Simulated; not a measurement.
# LiTaF6 (R-3): F_i (6-fold void), q = −1

Wanted: the geometry of F_i (6-fold void) at charge −1 in LiTaF6 (R-3), and the states that it brings. We take a cell of 64 host atoms with 1 F put in.

Method: plane-wave PAW DFT, LDA; relaxation and single points of a defect supercell at fixed charge in a uniform background.

## Step 1: The structure

The cell holds 65 atoms: 8 Li, 8 Ta and 49 F. Its edges and angles: a = 10.633 Å, b = 10.633 Å, c = 10.633 Å, α = 56.4°, β = 56.4°, γ = 56.4°. It derives from LiTaF6 (space group R-3). Nearest the centre at fractional (0.403, 0.403, 0.403): F65 at 0.00 Å, F14 at 2.08 Å, F40 at 2.08 Å, F23 at 2.08 Å, F36 at 2.15 Å, F13 at 2.15 Å, F19 at 2.15 Å, Ta58 at 2.59 Å. The cell carries charge −1.

Structure file:

```xyz
65
Lattice="5.0267 2.9022 8.9092 -5.0267 2.9022 8.9092 0.0000 -5.8043 8.9092" Properties=species:S:1:pos:R:3 pbc="T T T"
Li    0.0000    0.0000    6.6819
Ta    0.0000    0.0000    0.0000
F     0.9809   -1.2412    7.8146
F    -1.5653   -0.2289    7.8146
F     0.5844    1.4701    7.8146
F    -0.9809    1.2412    5.5492
F     1.5653    0.2289    5.5492
F    -0.5844   -1.4701    5.5492
Li    0.0000   -2.9022   11.1365
Ta    0.0000   -2.9022    4.4546
F     0.9809   -4.1433   12.2692
F    -1.5653   -3.1311   12.2692
F     0.5844   -1.4321   12.2692
F    -0.9809   -1.6610   10.0038
F     1.5653   -2.6733   10.0038
F    -0.5844   -4.3722   10.0038
Li   -2.5134    1.4511   11.1365
Ta   -2.5134    1.4511    4.4546
F    -1.5325    0.2099   12.2692
F    -4.0787    1.2222   12.2692
F    -1.9289    2.9211   12.2692
F    -3.4942    2.6923   10.0038
F    -0.9480    1.6800   10.0038
F    -3.0978   -0.0190   10.0038
Li   -2.5134   -1.4511   15.5911
Ta   -2.5134   -1.4511    8.9092
F    -1.5325   -2.6923   16.7239
F    -4.0787   -1.6800   16.7239
F    -1.9289    0.0190   16.7239
F    -3.4942   -0.2099   14.4584
F    -0.9480   -1.2222   14.4584
F    -3.0978   -2.9211   14.4584
Li    2.5134    1.4511   11.1365
Ta    2.5134    1.4511    4.4546
F     3.4942    0.2099   12.2692
F     0.9480    1.2222   12.2692
F     3.0978    2.9211   12.2692
F     1.5325    2.6923   10.0038
F     4.0787    1.6800   10.0038
F     1.9289   -0.0190   10.0038
Li    2.5134   -1.4511   15.5911
Ta    2.5134   -1.4511    8.9092
F     3.4942   -2.6923   16.7239
F     0.9480   -1.6800   16.7239
F     3.0978    0.0190   16.7239
F     1.5325   -0.2099   14.4584
F     4.0787   -1.2222   14.4584
F     1.9289   -2.9211   14.4584
Li    0.0000    2.9022   15.5911
Ta    0.0000    2.9022    8.9092
F     0.9809    1.6610   16.7239
F    -1.5653    2.6733   16.7239
F     0.5844    4.3722   16.7239
F    -0.9809    4.1433   14.4584
F     1.5653    3.1311   14.4584
F    -0.5844    1.4321   14.4584
Li    0.0000    0.0000   20.0457
Ta    0.0000    0.0000   13.3638
F     0.9809   -1.2412   21.1785
F    -1.5653   -0.2289   21.1785
F     0.5844    1.4701   21.1785
F    -0.9809    1.2412   18.9130
F     1.5653    0.2289   18.9130
F    -0.5844   -1.4701   18.9130
F     0.0000    0.0000   10.7715
```

Known beforehand: the electronic dielectric constant, 2.33, and the static one, (6.24, 6.24, 6.42), computed on the host (DFPT, LDA).

The cell's shortest repeat is 10.1 Å.

## Step 2: Relaxation, LDA

Random displacements of about 0.05 Å break the site symmetry at the start, so that the relaxation can reach a distorted minimum if there is one. Forces are taken at one point at (¼, ¼, ¼). The cell holds 1 electron more than the neutral one, with a uniform background that keeps it neutral on the whole.

qm1.relax/input.yaml

```yaml
crystal:
  lattice:
    - [2.5133515, 1.45108418, 4.45460925]
    - [-2.5133515, 1.45108418, 4.45460925]
    - [0.0, -2.90216831, 4.45460926]
  atoms:
    - { symbol: Li, position: [0.5, 0.5, 0.5] }
    - { symbol: Ta, position: [0.0, 0.0, 0.0] }
    - { symbol: F, position: [0.63733918, 0.24706807, 0.86987392] }
    - { symbol: F, position: [0.24706807, 0.86987392, 0.63733918] }
    - { symbol: F, position: [0.86987392, 0.63733918, 0.24706807] }
    - { symbol: F, position: [0.36266082, 0.75293193, 0.13012608] }
    - { symbol: F, position: [0.75293193, 0.13012608, 0.36266082] }
    - { symbol: F, position: [0.13012608, 0.36266082, 0.75293193] }
  supercell: [2, 2, 2]
  defects:
    - { interstitial: { symbol: F, position: [0.403011, 0.403011, 0.403011] } }
total_charge: -1
basis:
  ecutwfc: 420
  xc_grid: 2
hamiltonian:
  xc: lda
kpoints:
  mp_grid: { grid: [1, 1, 1], shift: [0.25, 0.25, 0.25] }
scf:
  occupations: { method: fixed }
  max_iter: 60
output:
  forces: true
  charged_corrections: { epsilon: 2.33, static_epsilon: [6.24, 6.24, 6.42] }
relax:
  f_tol: 0.02
  max_steps: 80
  random_displacement: { amplitude: 0.05, seed: 3723 }
checkpoint:
  write: "../qm1.relax.run"
  compress: false
  write_wavefunctions: true
  write_every: 100000
```

Run with:

```sh
$ dft run input.yaml --threads 4 --pin off --max-ram 6594MiB --backend cpu --events-out ev --progress --plain --runs-dir out
```

Numbers of over 12 decimals in the logs are rounded to 6 here.

The program printed:

```text
[... repeated set-up lines and file paths are left out, and long positions are rounded to six places ...]
Engine: dft, aarch64-unknown-linux-gnu
Pseudopotentials: kind: paw
Pseudopotential: Li, paw, valence charge 3, recommended cutoff 420 eV (normal), Li.paw
Pseudopotential: Ta, paw, valence charge 13, recommended cutoff 420 eV (normal), Ta.paw
Pseudopotential: F, paw, valence charge 7, recommended cutoff 420 eV (normal), F.paw
Functional definition: SPW92
  exchange = slater_x
  correlation = pw_c
Crystal: 65 atoms, lattice volume = 779.824 Å³
Basis set: ecut = 420 eV, 15251 PW (Γ), exchange–correlation on 144×144×144 points (8 copies of the dense FFT grid, shifted against one another)
Bands: 301, of which v1, the nominal top of the filled ones, is band 236 counted from 1 (235 counted from 0)
Symmetry: 1 space group operations
k-points: 1
Non-local potential: Li, projectors of the file, l = 0: 3, l = 1: 2, l = 2: 1
Non-local potential: Ta, projectors of the file, l = 0: 3, l = 1: 2, l = 2: 2, l = 3: 1
Non-local potential: F, projectors of the file, l = 0: 2, l = 1: 2, l = 2: 1
PAW form: soft (Blöchl's): semilocal exchange-correlation on the pseudo side does not see the compensation charge
PAW frozen core: Ta, regenerated for the run's functional, and the local potential with it (the file was generated under x = pbe(κ = 0.804, μ = 0.219515), c = pbe(β = 0.066725))
PAW frozen core: F, regenerated for the run's functional, and the local potential with it (the file was generated under x = pbe(κ = 0.804, μ = 0.219515), c = pbe(β = 0.066725))
PAW one-centre angular grid: Li, 110 points (default); XC on 64 Gauss nodes
PAW one-centre angular grid: Ta, 590 points (default); XC on 64 Gauss nodes
PAW one-centre angular grid: F, 110 points (default); XC on 64 Gauss nodes
Initial density: superposition of atomic densities (neutral atoms scaled as one to the charged cell's electrons: chi_scale 0, normalization atom), corrected by the library's trained network
Initial wavefunctions: pseudopotential atomic-orbital guess
Functional: x = slater, c = lda
SCF iter   1: F=—  HF=-118032.160136 eV  |F-HF|=—  |Δ(HF+E_count)|=         —  Δρ=3.00e-2  dr2=6.41e0  ethr=1.77e-3  ⟨swp⟩=5.0  Hψ=891  notcnv=0  defer=61
preconditioner: auto → Resta (q_TF=auto, 2.509 Å⁻¹)  ε∞=3.7  [insulator: Δε(μ)=3.199 eV  Ē_g=15.880 eV  n_scr=198 (ndim 8)  ℏωp=26.3 eV  f_vac=0.145  ε∞_Penn≈3.7]
SCF iter   2: F=—  HF=-118030.461742 eV  |F-HF|=—  |Δ(HF+E_count)|=    1.70e0  Δρ=1.05e-2  dr2=5.50e-1  ethr=1.36e-3  ⟨swp⟩=2.0  Hψ=472  notcnv=0  defer=56
SCF iter   3: F=—  HF=-118030.313966 eV  |F-HF|=—  |Δ(HF+E_count)|=   1.48e-1  Δρ=3.54e-3  dr2=1.96e-1  ethr=1.16e-4  ⟨swp⟩=2.0  Hψ=466  notcnv=0  defer=62
SCF iter   4: F=—  HF=-118030.260783 eV  |F-HF|=—  |Δ(HF+E_count)|=   5.32e-2  Δρ=4.24e-3  dr2=1.09e-1  ethr=4.16e-5  ⟨swp⟩=2.0  Hψ=475  notcnv=0  defer=56
SCF iter   5: F=—  HF=-118030.240204 eV  |F-HF|=—  |Δ(HF+E_count)|=   2.06e-2  Δρ=7.82e-4  dr2=6.58e-3  ethr=2.30e-5  ⟨swp⟩=2.0  Hψ=463  notcnv=0  defer=56
SCF iter   6: F=—  HF=-118030.237460 eV  |F-HF|=—  |Δ(HF+E_count)|=   2.74e-3  Δρ=4.31e-4  dr2=2.08e-3  ethr=1.39e-6  ⟨swp⟩=2.0  Hψ=396  notcnv=0  defer=56
SCF iter   7: F=—  HF=-118030.237015 eV  |F-HF|=—  |Δ(HF+E_count)|=   4.45e-4  Δρ=2.18e-4  dr2=3.78e-4  ethr=4.41e-7  ⟨swp⟩=2.0  Hψ=397  notcnv=0  defer=56
SCF iter   8: F=—  HF=-118030.236931 eV  |F-HF|=—  |Δ(HF+E_count)|=   8.36e-5  Δρ=7.82e-5  dr2=6.77e-5  ethr=8.01e-8  ⟨swp⟩=2.0  Hψ=425  notcnv=0  defer=56
SCF iter   9: F=-118030.236914 eV  HF=-118030.236919 eV  |F-HF|=5.03e-6  |Δ(HF+E_count)|=   1.22e-5  Δρ=2.45e-5  dr2=6.50e-6  ethr=2.12e-9  ⟨swp⟩=3.0  Hψ=893  notcnv=0
SCF 1 converged in 9 iterations: F = -118030.236914 eV  dr2 = 6.50e-6
  greatest PAW one-centre occupation: 1.000 electrons in one spin orbital (limit 2), on the Li atom at site 0 (counted from 0), in its partial waves of l = 0
relax step   1: F+E_penalty+E_count = -118030.23691391 eV  Δ(F+E_penalty+E_count) = +0.000e0 eV  max|allowed force component| = 3.237e0 eV/Å  Δτ_max = 0.0000 Å  (9 SCF iters, dr2 threshold 1.00e-5 eV, accepted)
[... the SCF cycles and remarks between the steps are left out from here to the last step ...]
relax step   2: F+E_penalty+E_count = -118032.79660516 eV  Δ(F+E_penalty+E_count) = -2.560e0 eV  max|allowed force component| = 3.109e0 eV/Å  Δτ_max = 0.1984 Å  (7 SCF iters, dr2 threshold 1.00e-4 eV, accepted)
relax step   3: F+E_penalty+E_count = -118034.29025987 eV  Δ(F+E_penalty+E_count) = -1.494e0 eV  max|allowed force component| = 2.252e0 eV/Å  Δτ_max = 0.1985 Å  (7 SCF iters, dr2 threshold 1.00e-4 eV, accepted)
relax step   4: F+E_penalty+E_count = -118034.80545383 eV  Δ(F+E_penalty+E_count) = -5.152e-1 eV  max|allowed force component| = 1.706e0 eV/Å  Δτ_max = 0.1070 Å  (6 SCF iters, dr2 threshold 1.00e-4 eV, accepted)
relax step   5: F+E_penalty+E_count = -118034.92253736 eV  Δ(F+E_penalty+E_count) = -1.171e-1 eV  max|allowed force component| = 2.588e0 eV/Å  Δτ_max = 0.1991 Å  (6 SCF iters, dr2 threshold 1.00e-4 eV, accepted)
relax step   6: F+E_penalty+E_count = -118035.04765494 eV  Δ(F+E_penalty+E_count) = -1.251e-1 eV  max|allowed force component| = 1.113e-1 eV/Å  Δτ_max = 0.0607 Å  (5 SCF iters, dr2 threshold 1.00e-4 eV, accepted)
relax step   7: F+E_penalty+E_count = -118035.05550815 eV  Δ(F+E_penalty+E_count) = -7.853e-3 eV  max|allowed force component| = 4.041e-2 eV/Å  Δτ_max = 0.0464 Å  (7 SCF iters, dr2 threshold 7.75e-7 eV, accepted)
relax step   8: F+E_penalty+E_count = -118035.05641407 eV  Δ(F+E_penalty+E_count) = -9.059e-4 eV  max|allowed force component| = 2.191e-2 eV/Å  Δτ_max = 0.0116 Å  (7 SCF iters, accepted)
SCF iter   1: F=—  HF=-118035.058017 eV  |F-HF|=—  |Δ(HF+E_count)|=         —  Δρ=5.39e-4  dr2=7.56e-4  ethr=2.89e-6  ⟨swp⟩=5.0  Hψ=597  notcnv=0  defer=63
SCF iter   2: F=—  HF=-118035.057890 eV  |F-HF|=—  |Δ(HF+E_count)|=   1.27e-4  Δρ=2.66e-4  dr2=1.69e-4  ethr=1.60e-7  ⟨swp⟩=2.0  Hψ=514  notcnv=0  defer=61
SCF iter   3: F=—  HF=-118035.057862 eV  |F-HF|=—  |Δ(HF+E_count)|=   2.81e-5  Δρ=8.59e-5  dr2=3.77e-5  ethr=3.59e-8  ⟨swp⟩=2.0  Hψ=477  notcnv=0  defer=42
SCF iter   4: F=—  HF=-118035.056723 eV  |F-HF|=—  |Δ(HF+E_count)|=   1.14e-3  Δρ=1.75e-5  dr2=2.13e-6  ethr=7.98e-9  ⟨swp⟩=2.0  Hψ=440  notcnv=0  defer=42
SCF iter   5: F=—  HF=-118035.056722 eV  |F-HF|=—  |Δ(HF+E_count)|=   3.56e-7  Δρ=4.98e-6  dr2=1.61e-7  ethr=4.51e-10  ⟨swp⟩=2.0  Hψ=485  notcnv=0  defer=42
SCF iter   6: F=-118035.056722 eV  HF=-118035.056722 eV  |F-HF|=5.52e-8  |Δ(HF+E_count)|=   1.01e-8  Δρ=3.63e-6  dr2=6.86e-8  ethr=2.12e-11  ⟨swp⟩=4.0  Hψ=888  notcnv=0
SCF 9 converged in 6 iterations: F = -118035.056722 eV  dr2 = 6.86e-8
relax step   9: F+E_penalty+E_count = -118035.05672230 eV  Δ(F+E_penalty+E_count) = -3.082e-4 eV  max|allowed force component| = 2.226e-3 eV/Å  Δτ_max = 0.0135 Å  (6 SCF iters, accepted)
NSCF: frozen V_eff on 1 k-points
the band table was solved once a step of the walk had ended and its energy, with any forces and stress, was formed, with the checks that follow a solve (1203 applications of the Hamiltonian). They found nothing against the state; [...]
SCF converged after 6 iterations
Free energy (F): -118035.056722 eV
Harris-Foulkes:  -118035.056722 eV  (|F-HF|=5.52e-8)
Internal energy: -118035.056722 eV  (E = F + TS)
E sigma→0 (E₀):  -118035.056722 eV
Fermi energy:    2.275637 eV
--- Per-component energies (eV) ---
  E_band       = -5191.530115
  E_kinetic    = 13130.014551
  E_local      = -40456.624075  (includes V_loc(G=0)·N_el)
  E_nonlocal   = 3612.636933
  E_hartree    = 14758.379983
  E_xc         = -5623.589453
  E_vxc        = -6667.109861  (∫ρ·V_xc dr)
  E_paw        = -74534.208836  (= ΣΔE_a)
  E_vpaw       = -4327.307820  (= ΣTr[D̂ρ^β])
  E_aug_tail   = 0.100577  (compensation charges beyond the density's cutoff)
  E_ewald      = -28929.386959
  E_core_change = 7.620556  (= ΣΔE_core)
  E_smearing   = -0.000000  (= −TS)
  E_closure    = -0.000000  (closes the sum)
  E_deformation_potential = -12.411148  (in the stress; not in F)
  Σ components = -118035.056722   (vs F -118035.056722, Δ=0.00e0)
--- Forces (eV/Å), atoms counted from 1 ---
  atom   1  Li    -0.00007235     0.00004408     0.00083268
  atom   2  Ta    -0.00007538     0.00036536    -0.00078321
  [... 10 atoms left out ...]
  atom  13  F      0.00056650    -0.00110721     0.00053911
  atom  14  F     -0.00028779     0.00071776     0.00021292
  [... 2 atoms left out ...]
  atom  17  Li    -0.00164954     0.00021264    -0.00057537
  [... 1 atom left out ...]
  atom  19  F      0.00060658    -0.00091585     0.00030093
  [... 3 atoms left out ...]
  atom  23  F      0.00102406     0.00000954    -0.00031744
  [... 9 atoms left out ...]
  atom  33  Li    -0.00049263     0.00074069     0.00032032
  [... 2 atoms left out ...]
  atom  36  F      0.00061909     0.00031822     0.00133363
  [... 3 atoms left out ...]
  atom  40  F      0.00105010     0.00021361    -0.00046911
  [... 17 atoms left out ...]
  atom  58  Ta    -0.00034018    -0.00059553    -0.00163080
  [... 6 atoms left out ...]
  atom  65  F      0.00131887     0.00140713    -0.00012729
  max |Σ_I F_I| component: 1.80e-5 eV/Å
--- Charged-cell corrections in eV (Makov–Payne, q = -1.000 e, ε = [6.240, 6.240, 6.420]) ---
  F (periodic)     = -118035.056722  (uncorrected; the corrections below are reported, never added to it)
  E_corr1          = +0.358396  (monopole, q²α_M/2ε̄L, of the cell on which ε is isotropic)
  F Makov-Payne    = -118034.698327  (F + E_corr1; no measured alignment; for a localised charge, not one spread in a band: unchecked)
  no potential alignment in this run, which stands beside a crystal: run the host's input off dft write-host-input, and read the two finished runs by dft place-levels (neither reads a slab, a wire or a sheet, whose cell leaves a vacuum)
--- Band table (eV) ---
  k-point 0: bands = ["-65.2130", "-65.2120", "-65.2103", "-65.2101", [... 293 left out ...] "15.1580", "15.4197", "15.4682", "15.4994"]
--- Relaxed structure (9 steps of the walk, 9 accepted, 0 SCFs on fresh bases) ---
  F+E_penalty+E_count = -118035.05672230 eV   max|allowed force component| = 2.226e-3 eV/Å
  atoms:
    - { symbol: Li, position: [0.249750, 0.249154, 0.250121] }
    - { symbol: Ta, position: [-0.001151, -0.001420, 2.6884853317506304e-5] }
    [... 10 atoms left out ...]
    - { symbol: F, position: [0.440349, 0.302093, 0.672332] }
    - { symbol: F, position: [0.165773, 0.359240, 0.585226] }
    [... 2 atoms left out ...]
    - { symbol: Li, position: [0.248282, 0.747259, 0.262687] }
    [... 1 atom left out ...]
    - { symbol: F, position: [0.303020, 0.673412, 0.440103] }
    [... 3 atoms left out ...]
    - { symbol: F, position: [0.361379, 0.583502, 0.166232] }
    [... 9 atoms left out ...]
    - { symbol: Li, position: [0.748053, 0.261164, 0.248469] }
    [... 2 atoms left out ...]
    - { symbol: F, position: [0.670879, 0.439267, 0.303520] }
    [... 3 atoms left out ...]
    - { symbol: F, position: [0.582732, 0.166693, 0.362455] }
    [... 17 atoms left out ...]
    - { symbol: Ta, position: [0.490142, 0.490679, 0.491352] }
    [... 6 atoms left out ...]
    - { symbol: F, position: [0.416820, 0.421079, 0.420985] }
```

The job ended after 84 s (4 threads of Arm Neoverse V2, shared host; peak memory 1.6 GiB; 5.3 min of CPU time).

Relaxation path:

| step | energy less that of the first step (eV) | largest force component (eV/Å) |
| --- | --- | --- |
| 1 | 0.0000 | 3.2375 |
| 2 | -2.5597 | 3.1094 |
| 3 | -4.0533 | 2.2519 |
| 4 | -4.5685 | 1.7064 |
| 5 | -4.6856 | 2.5875 |
| 6 | -4.8107 | 0.1113 |
| 7 | -4.8186 | 0.0404 |
| 8 | -4.8195 | 0.0219 |
| 9 | -4.8198 | 0.0022 |

The atoms that moved most (Å, from the sites as typed, ahead of the random displacement, the mean shift of all atoms taken out):

| atom | dx | dy | dz | length |
| --- | --- | --- | --- | --- |
| F19 | -0.331 | 0.074 | 0.351 | 0.488 |
| F13 | 0.109 | -0.311 | 0.335 | 0.470 |
| F36 | 0.214 | 0.243 | 0.326 | 0.459 |
| F65 | -0.023 | -0.007 | 0.444 | 0.445 |
| Ta58 | -0.004 | -0.001 | -0.248 | 0.248 |
| F14 | 0.007 | -0.207 | -0.112 | 0.236 |
| F23 | -0.170 | 0.102 | -0.105 | 0.224 |
| F40 | 0.161 | 0.095 | -0.098 | 0.211 |

The largest force component ends at 0.0022 eV/Å, within the tolerance of 0.02 eV/Å. The energy fell by 4.82 eV, counted from the randomly displaced start.

Neighbours of F65 at the end:

| atom | distance (Å) |
| --- | --- |
| Ta58 | 1.900 |
| F19 | 2.333 |
| F13 | 2.336 |
| F36 | 2.340 |
| F14 | 2.474 |
| F23 | 2.477 |
| F40 | 2.487 |
| Li17 | 2.842 |
| Li9 | 2.857 |
| Li33 | 2.888 |

[end of part 1 of 2]

[Logs are printed without paths, hosts, clocks, repeated set-up lines and the standing remarks that a program may print on its own settings, such as how far it seeks lower states.]

[Hosts, paths, dates, database ids (printed as entryN), source tags and the programs' standing remarks are cut or masked in the printed files.]

[A defect's name tells the site on which it was built; relaxed atoms can leave that site.]

[For some hosts the program warned that the k-mesh of the response run may be too coarse for force constants and the static dielectric constant; such warnings are not shown here.]
